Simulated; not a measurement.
# ZrRu/ZrZn superlattice along [110] (96 atoms): cheaper and dearer calculations compared, part 2 of 2

Aim: see how far forces, energy and pressure of ZrRu/ZrZn superlattice along [110] (96 atoms) move when the settings change, and what each change costs. A setting counts as converged where the r.m.s. difference of forces stays under 1 % of the r.m.s. force.

Kohn-Sham DFT, PBE, PAW (set soft_2), plane waves.

The cell: 48 Zr, 40 Ru and 8 Zn. The host structure and its lattice constant were typed by rule, without a check against the phase diagram.

So far. Step 7 (Γ point alone): Forces differ from the reference by 158 meV/Å r.m.s., 49 % of their size, far over a tolerance of 1 %; the energy by +196 meV/atom and the pressure by -0.17 GPa. The setting is coarser than the default on purpose. Step 8 (Support functions low): Forces differ from the reference by 1.3 meV/Å r.m.s., 0.40 % of their size, within a tolerance of 1 %; the energy by -1.5 meV/atom.

## 10. The reference in detail (continued)

Valence density in the ca plane at fractional y = 0.000, with atoms of Zr and Ru and Zn within 0.2 Å of it. It is the smooth field of the valence electrons, not physical close to the nuclei.

Values in e/Å³, 10 rows by 16 columns, each cell a mean:
```
 0  1  3  1  0  0  3  2  0  0  1  3  1  0  0  2
 3  0  0  1  4  1  0  0  2  4  0  1  0  4  1  0
 6  0  0  1  8  2  0  0  4  7  0  0  0 14  2  0
 2  0  1  0  2  1  1  1  1  2  1  1  0  1  0  1
 0  1  4  1  0  0  3  2  0  0  1  4  1  0  0  2
 0  1  3  0  0  0  3  2  0  0  1  3  0  0  0  2
 4  0  0  1  4  1  0  0  2  3  0  0  0  3  1  0
 7  0  0  1  8  2  0  0  4  7  0  0  0 15  2  0
 2  1  1  1  3  1  1  1  1  2  0  1  0  1  0  1
 0  1  4  1  0  0  3  2  0  0  1  4  1  0  0  2
```
Columns run along c (16.0 Å, from fractional 0.42 to 1.00 of the cell), rows up along a (6.6 Å). Atoms in or near the plane, at fractional coordinates: Zr at (0.00, 0.00), Zr at (0.00, 0.49), Zr at (0.50, 0.01), Ru at (0.58, 0.24), Zr at (0.50, 0.50), Ru at (0.58, 0.75), Zr at (0.66, 0.00), Ru at (0.74, 0.25), Zr at (0.66, 0.49), Ru at (0.75, 0.76), Zr at (0.83, 0.00), Zn at (0.91, 0.25), Zr at (0.83, 0.51), Zn at (0.91, 0.76).

## 11. Distances and neighbours

Bonds and neighbours are counted at the geometry of the runs.

Density 8.78 g/cm³, 17.63 Å³ an atom.

g(r), total and by pair (bins of 0.2 Å):

| r (Å) | total | Zr-Zr | Zr-Ru | Zr-Zn | Ru-Ru | Ru-Zn | Zn-Zn |
| --- | --- | --- | --- | --- | --- | --- | --- |
| 2.60 | 0.02 | 0.00 | 0.05 | 0.00 | 0.00 | 0.00 | 0.00 |
| 2.80 | 6.33 | 0.00 | 12.85 | 11.67 | 0.00 | 0.00 | 0.00 |
| 3.00 | 0.61 | 0.00 | 1.06 | 2.04 | 0.00 | 0.00 | 0.00 |
| 3.20 | 2.67 | 5.40 | 0.00 | 0.00 | 6.55 | 1.39 | 11.85 |
| 3.40 | 1.25 | 2.41 | 0.00 | 0.00 | 2.27 | 1.71 | 18.95 |
| 3.60 | 0.00 | 0.00 | 0.00 | 0.00 | 0.00 | 0.00 | 0.00 |
| 3.80 | 0.00 | 0.00 | 0.00 | 0.00 | 0.00 | 0.00 | 0.00 |
| 4.00 | 0.00 | 0.00 | 0.00 | 0.00 | 0.00 | 0.00 | 0.00 |
| 4.20 | 0.00 | 0.00 | 0.00 | 0.00 | 0.00 | 0.00 | 0.00 |
| 4.40 | 0.04 | 0.15 | 0.00 | 0.00 | 0.00 | 0.00 | 0.00 |
| 4.60 | 3.46 | 6.69 | 0.00 | 0.00 | 8.09 | 3.71 | 18.40 |
| 4.80 | 0.42 | 0.99 | 0.00 | 0.00 | 0.41 | 0.94 | 4.71 |
| 5.00 | 0.00 | 0.00 | 0.00 | 0.00 | 0.00 | 0.00 | 0.00 |
| 5.20 | 0.02 | 0.00 | 0.05 | 0.00 | 0.00 | 0.00 | 0.00 |
| 5.40 | 5.00 | 0.00 | 10.30 | 8.62 | 0.00 | 0.00 | 0.00 |
| 5.60 | 1.75 | 2.07 | 1.08 | 2.64 | 2.54 | 1.18 | 4.59 |
| 5.80 | 0.67 | 1.40 | 0.00 | 0.00 | 1.22 | 0.89 | 5.75 |
| 6.00 | 0.00 | 0.00 | 0.00 | 0.00 | 0.00 | 0.00 | 0.00 |
| 6.20 | 0.00 | 0.00 | 0.00 | 0.00 | 0.00 | 0.00 | 0.00 |
| 6.40 | 0.14 | 0.31 | 0.00 | 0.00 | 0.28 | 0.15 | 0.00 |
| 6.60 | 0.84 | 1.64 | 0.00 | 0.00 | 1.76 | 1.35 | 3.90 |
| 6.80 | 0.01 | 0.01 | 0.00 | 0.00 | 0.00 | 0.05 | 0.00 |
| 7.00 | 0.73 | 0.00 | 1.63 | 0.60 | 0.00 | 0.00 | 0.00 |
| 7.20 | 3.42 | 1.71 | 4.96 | 5.91 | 2.19 | 0.68 | 0.40 |
| 7.40 | 2.27 | 4.53 | 0.01 | 0.03 | 4.21 | 4.92 | 8.88 |
| 7.60 | 0.01 | 0.02 | 0.00 | 0.00 | 0.00 | 0.00 | 0.00 |
| 7.80 | 0.08 | 0.21 | 0.00 | 0.00 | 0.15 | 0.03 | 0.00 |

Bonds by pair of elements; cutoffs follow the first minimum of g(r), held within bounds set by covalent radii, and pairs that aren't listed don't count as bonded (cutoffs were set anew for this text, so counts can differ from the run's own analysis):

| pair A-B | cutoff (Å) | bonds | mean length (Å) | spread (Å) | shortest (Å) | B about A | A about B |
| --- | --- | --- | --- | --- | --- | --- | --- |
| Zr-Zr | 3.67 | 144 | 3.28 | 0.047 | 3.18 | 6 | 6 |
| Zr-Ru | 3.16 | 320 | 2.84 | 0.046 | 2.69 | 6.67 | 8 |
| Zr-Zn | 3.22 | 64 | 2.86 | 0.045 | 2.75 | 1.33 | 8 |
| Ru-Ru | 3.67 | 112 | 3.27 | 0.045 | 3.17 | 5.6 | 5.6 |
| Ru-Zn | 3.67 | 16 | 3.29 | 0.047 | 3.22 | 0.4 | 2 |
| Zn-Zn | 3.72 | 16 | 3.31 | 0.042 | 3.25 | 4 | 4 |

How many atoms have how many bonded neighbours:

| element | mean | 14 |
| --- | --- | --- |
| Ru | 14 | 40 |
| Zn | 14 | 8 |
| Zr | 14 | 48 |

First main peaks of g(r), for some of the pairs, lie near 3.28 Å (Zr-Zr), 2.83 Å (Zr-Ru), 2.86 Å (Zr-Zn), 3.27 Å (Ru-Ru), 3.30 Å (Ru-Zn) and 3.31 Å (Zn-Zn). With the cutoffs above, all Ru atoms have 14, all Zn atoms have 14 and all Zr atoms have 14 bonded neighbours.

Local excerpt of 15 atoms (numbers count through the whole input) about Zn84, one of the 8 Zn atoms; x, y, z are measured from there.

| atom | x | y | z | distance (Å) | bonds | Fx | Fy | Fz (eV/Å) |
| --- | --- | --- | --- | --- | --- | --- | --- | --- |
| Zn84 | 0.00 | 0.00 | 0.00 | 0.00 | 14 | 0.19 | -0.15 | 0.44 |
| Zr83 | -1.60 | 0.00 | -2.26 | 2.77 | 14 | -0.36 | -0.22 | -0.75 |
| Zr79 | -1.59 | 2.34 | -0.06 | 2.83 | 14 | -0.60 | 0.03 | 0.68 |
| Zr85 | 1.61 | -2.33 | 0.03 | 2.83 | 14 | 0.33 | 0.14 | -0.31 |
| Zr77 | 1.65 | 2.34 | 0.00 | 2.86 | 14 | 0.40 | -0.05 | 0.01 |
| Zr81 | 1.71 | 0.00 | -2.31 | 2.88 | 14 | -0.28 | -0.24 | -0.21 |
| Zr95 | -1.66 | -0.01 | 2.37 | 2.89 | 14 | 0.28 | -0.03 | 0.17 |
| Zr87 | -1.66 | -2.38 | 0.02 | 2.90 | 14 | 0.06 | 0.59 | -0.20 |
| Zr93 | 1.65 | 0.05 | 2.41 | 2.92 | 14 | -0.09 | -0.76 | 0.04 |
| Zn82 | -3.25 | -0.01 | 0.03 | 3.25 | 14 | -0.26 | 0.01 | 0.20 |
| Ru72 | 0.00 | -2.33 | -2.28 | 3.26 | 14 | -0.07 | -0.10 | 0.08 |
| Ru64 | 0.03 | 2.33 | -2.28 | 3.26 | 14 | -0.32 | -0.25 | -0.17 |
| Zn80 | 0.03 | 2.34 | 2.34 | 3.31 | 14 | -0.38 | -0.05 | 0.03 |
| Zn82 | 3.34 | -0.01 | 0.03 | 3.34 | 14 | -0.26 | 0.01 | 0.20 |
| Zn88 | 0.03 | -2.35 | 2.37 | 3.34 | 14 | -0.01 | 0.29 | 0.04 |

The column of bonds counts only the pairs Zr-Zr within 3.67 Å, Zr-Ru within 3.16 Å, Zr-Zn within 3.22 Å, Ru-Ru within 3.67 Å, Ru-Zn within 3.67 Å, Zn-Zn within 3.72 Å; other neighbours, such as metal atoms beside each other in a compound, aren't counted, and periodic images can show an atom twice.

## 12. Results

- free energy per atom: -4818.5285 eV/atom
- density: 8.778 g/cm³
- pressure: 0.6744 GPa
- r.m.s. force component: 0.3258 eV/Å
- wall time of the 7 DFT runs: 12 min

In words: Tightening the reference moves its forces by 0.025 % with a cutoff of 600 eV, within the tolerance. No finished run tests a denser k-mesh on its own, so convergence there is open, and in a cell without a clear gap sampling can be the largest error. Of the other numerical variants, support functions medium (0.26 %) and support functions low (0.40 %) stay within 1 % of the reference; Γ point alone (49 %) lies over 1 %. Among the changes of functional, dispersion, potentials or spin set against this reference, rPW86 exchange with PBE correlation+rVV10 moves the forces most, by 47 meV/Å r.m.s. (14 %). Differences between support functions and plane waves include what basis error the plane-wave run still has.

86 levels are partly filled, by over 2 % (on the run's k-points), as in a metal. With the cutoffs above, all Ru atoms have 14, all Zn atoms have 14 and all Zr atoms have 14 bonded neighbours.

What to keep in mind: The geometry was built by rule, was displaced at random and isn't relaxed at this level: its force components are 0.33 eV/Å r.m.s.

Wall times in the study that this comes from, which may hold more runs than are used here (Zr6ZnRu5, 96 atoms), all on 8 threads of AMD EPYC 9R45 (Zen 5), shared host:

| run | level | k-mesh | cutoff | wall time |
| --- | --- | --- | --- | --- |
| SCF and DOS | PBE | 3×2×1 | 420 eV | 1.8 min |
| SCF | PBE, medium-accuracy support functions | 3×2×1 | 420 eV | 2 min |
| SCF and DOS | revPBE | 3×2×1 | 420 eV | 98 s |
| SCF and DOS | – | 3×2×1 | 420 eV | 1.7 min |
| SCF and DOS | PBE | 3×2×1 | 600 eV | 2.8 min |
| SCF and DOS (altered settings) | PBE | 1×1×1 | 420 eV | 13 s |
| SCF | PBE, low-accuracy support functions | 3×2×1 | 420 eV | 1.7 min |

[Logs are printed without paths, hosts, clocks, repeated set-up lines and the standing remarks that a program may print on its own settings, such as how far it seeks lower states.]

[Hosts, paths, dates, database ids (printed as entryN), source tags and the programs' standing remarks are cut or masked in the printed files.]
